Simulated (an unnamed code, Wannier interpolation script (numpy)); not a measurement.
# AlRh: Hall response under strain, part 2 of 2

How sensitive is the Hall response of AlRh to the lattice?

unnamed code; PBE, plane waves, spinors with spin–orbit coupling; Wannier interpolation.

So far. Step 7 (Interpolation on dense meshes): The model follows the run's bands within 1.5 eV of the Fermi energy to 46 meV r.m.s. and 168 meV at worst, inside the 50 and 400 meV that were set as limits. Step 7 (Interpolation on dense meshes): On the meshes from coarse to fine the spin Hall component z:xy at 300 K reads 16, 14 and 13 (hbar/e) S/cm. The value is small, and the last step changes it by about 1.

## Step 8: Self-consistent run, the unnamed code

Level of this step: PBE plane-wave DFT on spinors with spin-orbit coupling, PAW potentials (unnamed code).

The cell is changed (volume strain +0.030, counted from the unstrained cell), and the chain is run anew.

The cell differs from the one that the last finished run ended in (a 2.947 → 3.007 Å, b 2.947 → 3.007 Å, c 2.947 → 3.007 Å).

input.yaml

```yaml
crystal:
  lattice:
    - [3.00680283, 0.0, 0.0]
    - [0.0, 3.00680283, 0.0]
    - [0.0, 0.0, 3.00680283]
  atoms:
    - { symbol: Al, position: [0.0, 0.0, 0.0] }
    - { symbol: Rh, position: [0.5, 0.5, 0.5] }
kpoints:
  mp_grid: { grid: [7, 7, 7] }
  band_path:
    path:
      - [0.0, 0.0, 0.0]
      - [0.0, 0.5, 0.0]
      - [0.5, 0.5, 0.0]
      - [0.0, 0.0, 0.0]
      - [0.5, 0.5, 0.5]
      - [0.0, 0.5, 0.0]
    npoints: 15
scf:
  occupations: { method: fermi_dirac, width: 0.05 }
  n_extra_bands: 16
  max_iter: 120
hamiltonian:
  xc: pbe
magnetization:
  noncollinear: true
  spin_orbit: true
output:
  write_bands: true
  eigenvalues: true
checkpoint:
  write: ck
```

The run is started by

```console
$ dft run input.yaml --threads 4 --pin off --max-ram 9216MiB --backend cpu --events-out ev --progress --plain --runs-dir out
```

Numbers of over 12 decimals in the logs are rounded to 6 here.

Log:

```text
[...]
Crystal: 2 atoms, lattice volume = 27.184 Å³
Basis set: ecut = 420 eV, 515 PW (Γ)
Bands: 36, of which v1, the nominal top of the filled ones, is band 20 counted from 1 (19 counted from 0)
Symmetry: 48 space group operations + 48 with time reversal
[...]
k-points: 20 of 343
Projection manifold: j_resolved (fully-relativistic pseudo-atomic orbitals)
[...]
k-point 0: bands = [... 16 lower, 14.7576, 14.7576, 15.0085, 15.0085, 21.2660, 21.2660, 21.5554, 21.5554, ... 12 higher]
  k-point 1: bands = [... 16 lower, 14.5452, 14.5452, 14.9172, 14.9172, 19.7534, 19.7534, 22.0136, 22.0136, ... 12 higher]
  k-point 2: bands = [... 16 lower, 13.9400, 13.9400, 14.9738, 14.9738, 17.6379, 17.6379, 23.5797, 23.5797, ... 12 higher]
  k-point 19: bands = [... 16 lower, 15.5963, 15.5963, 17.6500, 17.6500, 18.6760, 18.6760, 19.5105, 19.5105, ... 12 higher]
[key lines of the parts left out:]
SCF converged after 7 iterations
Magnetization: |M| = 0.0000 μB,  M = (+0.0000, +0.0000, +0.0000) μB
Free energy (F): -6944.346714 eV
Fermi energy:    16.454807 eV
```

It took 2 s on 4 threads of Intel Xeon Platinum 8375C at 2.90GHz (Ice Lake), shared host; peak memory 0.44 GiB.

Read from the output:

| Item | Value |
| --- | --- |
| Fermi energy | 16.45 eV |

The run, held to time reversal, converged; its Fermi energy lies at 16.45 eV on this program's zero.

## Step 9: Wannier functions

The Wannier step is made anew for this run.

Trial orbitals: Al 3s, Al 3p, Rh 5s, Rh 5p and Rh 4d (26 spinor functions). The windows are counted from the Fermi energy of the run before: outer to 43.7 eV above it, frozen to 3.0 eV.

input.yaml, the sections that differ from step 8:

```yaml
kpoints:
  mp_grid: { grid: [7, 7, 7] }
checkpoint:
  read: ck
output:
  wannier:
    kmesh: [5, 5, 5]
    projections:
      - { species: Al, l: s, shell: 3 }
      - { species: Al, l: p, shell: 3 }
      - { species: Rh, l: s, shell: 5 }
      - { species: Rh, l: p, shell: 5 }
      - { species: Rh, l: d, shell: 4 }
    seedname: w
    disentanglement: { window: [5.73, 60.14], frozen_window: [5.73, 19.45] }
# crystal, scf, hamiltonian, magnetization: as in step 8
```

Log:

```text
[...]
Crystal: 2 atoms, lattice volume = 27.184 Å³
Basis set: ecut = 420 eV, 515 PW (Γ)
Bands: 36, of which v1, the nominal top of the filled ones, is band 20 counted from 1 (19 counted from 0)
Symmetry: 48 space group operations + 48 with time reversal
[...]
k-points: 20 of 343
Projection manifold: j_resolved (fully-relativistic pseudo-atomic orbitals)
[...]
k-point 0: bands = [... 16 lower, 14.7576, 14.7576, 15.0085, 15.0085, 21.2660, 21.2660, 21.5554, 21.5554, ... 12 higher]
  k-point 1: bands = [... 16 lower, 14.5452, 14.5452, 14.9172, 14.9172, 19.7534, 19.7534, 22.0136, 22.0136, ... 12 higher]
  k-point 2: bands = [... 16 lower, 13.9401, 13.9401, 14.9738, 14.9738, 17.6379, 17.6379, 23.5797, 23.5797, ... 12 higher]
  k-point 19: bands = [... 16 lower, 15.5963, 15.5963, 17.6500, 17.6500, 18.6760, 18.6760, 19.5105, 19.5105, ... 12 higher]
[key lines of the parts left out:]
SCF converged after 3 iterations
Magnetization: |M| = 0.0000 μB,  M = (+0.0000, +0.0000, +0.0000) μB
Free energy (F): -6944.346714 eV
Fermi energy:    16.454822 eV
```

The job ended after 6.3 s (4 threads; peak memory 0.69 GiB; 16 s of CPU time).

The run warns that some states missed the solver's threshold; the test on the path below shows whether that reached the model.

The run wrote the overlaps, projections and energies for the next step.

## Step 10: Sums over the zone

The script again builds its own model from the overlaps and sums it.

berry.in

```
seed = w
model = projections
fermi_energy = 16.45481
temperature = 300
threads = 4
electrons = 12
meshes = 35 35 35  70 70 70  105 105 105
reduce_mesh = true
outer_window = 5.73 59.26
frozen_window = 5.73 19.45
subspace_iterations = 15
spread_steps = 150
start = atomic
broadening = 0.1
bands_file = bands.tsv
path = 0 0 0  0 0.5 0  0.5 0.5 0  0 0 0  0.5 0.5 0.5  0 0.5 0
check_window = 1.5
```

The run is started by

```console
$ python berry.py berry.in
```

Log:

```text
Wannier interpolation of Berry-phase quantities

 bands 76, functions 26, k-points 125 (5 5 5), neighbours 6
 states in the outer window: 56 to 66; frozen: 12 to 14
 subspace: Omega_I = 19.9898 A^2 after 15 iterations; least singular value of the projections 6.36e-02; spread descent 49 steps; share on the trial orbitals 0.9830
 total spread 33.0451 A^2
   n      centre (A)                     spread (A^2)
   1    0.0000    0.0000    0.0000     1.2722
   2    0.0000    0.0000    0.0000     1.2722
   3    0.0000    0.0000    0.0000     1.3313
   4    0.0000    0.0000    0.0000     1.3313
   5    0.0000    0.0000    0.0000     1.3314
   6    0.0000    0.0000    0.0000     1.3314
[...]
sums are averaged over 96 operations of the point group (48 with time reversal)
 Fermi level of the model for 12 electrons at 300 K: 16.5294 eV (+75 meV from the typed one)

 bands on the path within 1.5 eV of the Fermi level: miss against the run's own, r.m.s. 39.8 meV, largest 158 meV (282 levels)
 model ready after 10 s

 anomalous Hall conductivity at the Fermi level (S/cm)
   mesh            T = 0: yz          zx          xy    |  T: yz          zx          xy       seconds   points summed
   35   35   35          0.0         0.0         0.0  |         0.0         0.0         0.0      13.5     42875
   70   70   70          0.0         0.0         0.0  |         0.0         0.0         0.0       5.0     15000
  105  105  105          0.0         0.0         0.0  |         0.0         0.0         0.0      11.3     35750
 mesh 35 35 35: spin Hall z:xy x:yz y:zx      38.8      38.8      38.8; orbital    1201.5    1201.5    1201.5; Nernst   0.000   0.000   0.000
 mesh 70 70 70: spin Hall z:xy x:yz y:zx      36.3      36.3      36.3; orbital    1211.2    1211.2    1211.2; Nernst   0.000   0.000   0.000
 mesh 105 105 105: spin Hall z:xy x:yz y:zx      36.2      36.2      36.2; orbital    1212.0    1212.0    1212.0; Nernst   0.000   0.000   0.000
 largest part removed by the averaging on the shifted mesh 35 35 35 (noise of model and mesh): ahc 0, shc 4, ohc 32

 at the Fermi level, T = 300 K: states below 12.000, density of states 0.517 /eV a cell
[...]
plasma energies xx yy zz (eV):    4.963    4.963    4.963
[...]
spin Hall conductivity ((hbar/e) S/cm); rows current, columns field
   x         0.0        0.0        0.0
             0.0        0.0       36.2
             0.0      -36.2        0.0
   y         0.0        0.0      -36.2
             0.0        0.0        0.0
            36.2        0.0        0.0
   z         0.0       36.2        0.0
           -36.2        0.0        0.0
             0.0        0.0        0.0
 orbital (atom-centred) Hall conductivity ((hbar/e) S/cm); rows current, columns field
   x         0.0        0.0        0.0
             0.0        0.0     1212.0
             0.0    -1212.0        0.0
   y         0.0        0.0    -1212.0
             0.0        0.0        0.0
          1212.0        0.0        0.0
   z         0.0     1212.0        0.0
         -1212.0        0.0        0.0
             0.0        0.0        0.0
[...]
done after 40 s
```

Wall time 40 s (4 threads); peak memory 0.38 GiB; 2.3 min of CPU time.

Counting electrons on the dense mesh moves the Fermi energy by +75 meV from the typed one; the mesh and smearing of the self-consistent run and the miss of the model all enter. All sums of the script use the moved value.

The model follows the run's bands within 1.5 eV of the Fermi energy to 40 meV r.m.s. and 158 meV at worst, inside the 50 and 400 meV that were set as limits.

On the meshes from coarse to fine the spin Hall component z:xy at 300 K reads 39, 36 and 36 (hbar/e) S/cm. The last step changes it by under 1 %, so at the Fermi energy the sum has settled for this model.

## Step 11: Trends

```
                 run  spin Hall conductivity ((hbar/e) S/cm)  miss along the path near the Fermi energy, r.m.s. (eV)  core-minutes
          unstrained                                      26                                                  0.0428           3.2
volume strain -0.030                                      13                                                  0.0463           3.2
volume strain +0.030                                      36                                                  0.0398           3.2
```

The runs together, line z:xy. Table of spin Hall conductivity, z:xy by shift of the Fermi energy, zero at the neutral filling; values in (hbar/e) S/cm:

```
shift of the Fermi energy (eV)  unstrained  volume strain -0.030  volume strain +0.030
                         -1.50        41.5                  31.3                  54.3
                         -1.40        36.7                    28                    48
                         -1.35        35.1                  26.8                  45.6
                         -1.25        32.9                  25.8                  42.3
                         -1.20        32.6                  25.9                  41.5
                         -1.10        33.5                  27.9                  41.4
                         -1.00        37.3                    32                  44.1
                         -0.95        40.5                  35.8                  46.8
                         -0.85        50.7                  46.8                  56.4
                         -0.75        68.6                  65.2                    73
                         -0.70        81.9                  81.1                  86.7
                         -0.60         130                   124                   131
                         -0.55         139                   129                   149
                         -0.45         122                   108                   135
                         -0.35          92                  79.3                   104
                         -0.30        78.9                  66.1                    91
                         -0.20        57.5                    45                  68.4
                         -0.10        40.2                  27.9                  50.5
                         -0.05        32.4                  19.7                  43.3
                          0.00          26                  13.2                  36.2
                          0.05          20                   6.2                  30.6
                          0.10        14.2                   0.6                  24.8
                          0.20           5                 -10.2                  16.3
                          0.30        -1.1                 -18.6                  10.7
                          0.35        -3.5                 -21.6                   8.4
                          0.45        -7.7                 -27.9                   5.1
                          0.55        -9.8                 -33.1                   4.6
                          0.60        -9.5                 -34.7                   6.1
                          0.70        -3.4                   -33                  15.5
                          0.75         3.4                 -28.5                  23.7
                          0.85        23.4                  -9.9                  43.9
                          0.95        44.6                  15.6                  61.4
                          1.00        53.2                  27.3                  67.8
                          1.10        65.4                  45.6                  76.4
                          1.20        72.4                  57.3                  80.8
                          1.25        74.3                  61.1                  81.9
                          1.35        76.7                    66                  83.1
                          1.40          77                  67.3                  83.1
                          1.50        76.9                  68.6                  83.2
```

The three components z:xy, x:yz and y:zx, in (ħ/e) S/cm:

```
                 run  z:xy  x:yz  y:zx
          unstrained    26    26    26
volume strain -0.030    13    13    13
volume strain +0.030    36    36    36
```

## Step 12: Outcome

```yaml
spin_hall_conductivity_z_xy_unstrained: 26 (hbar/e) S/cm
spin_hall_conductivity_z_xy_volume_strain_minus_0p030: 13 (hbar/e) S/cm
spin_hall_conductivity_z_xy_volume_strain_plus_0p030: 36 (hbar/e) S/cm
```

What this shows: The three components, equal by symmetry, span 13 to 36 (ħ/e) S/cm over the 3 runs whose values stand. Atoms moved with the cell and were not relaxed. The key l_leaves_out is set in some of the runs alone, so the orbital Hall values in their logs rest on different operators. Only the intrinsic part is computed; wherever there are carriers, scattering adds side-jump and skew parts of either sign. The cell comes from a database of computed structures and need not be a phase that has been made.

[Logs and program files are shortened in this print: banners, set-up blocks, solver, clock and traceback lines can be left out without a mark of their own.]

[Logs are printed without paths, hosts, clocks, repeated set-up lines and the standing remarks that a program may print on its own settings, such as how far it seeks lower states.]

[Hosts, paths, dates, database ids (printed as entryN), source tags and the programs' standing remarks are cut or masked in the printed files.]

[Where a cell is said to come from a database of computed structures, the database is the Materials Project.]

[Lattice constants of own cells that a recipe calls measured were typed without a cited source.]
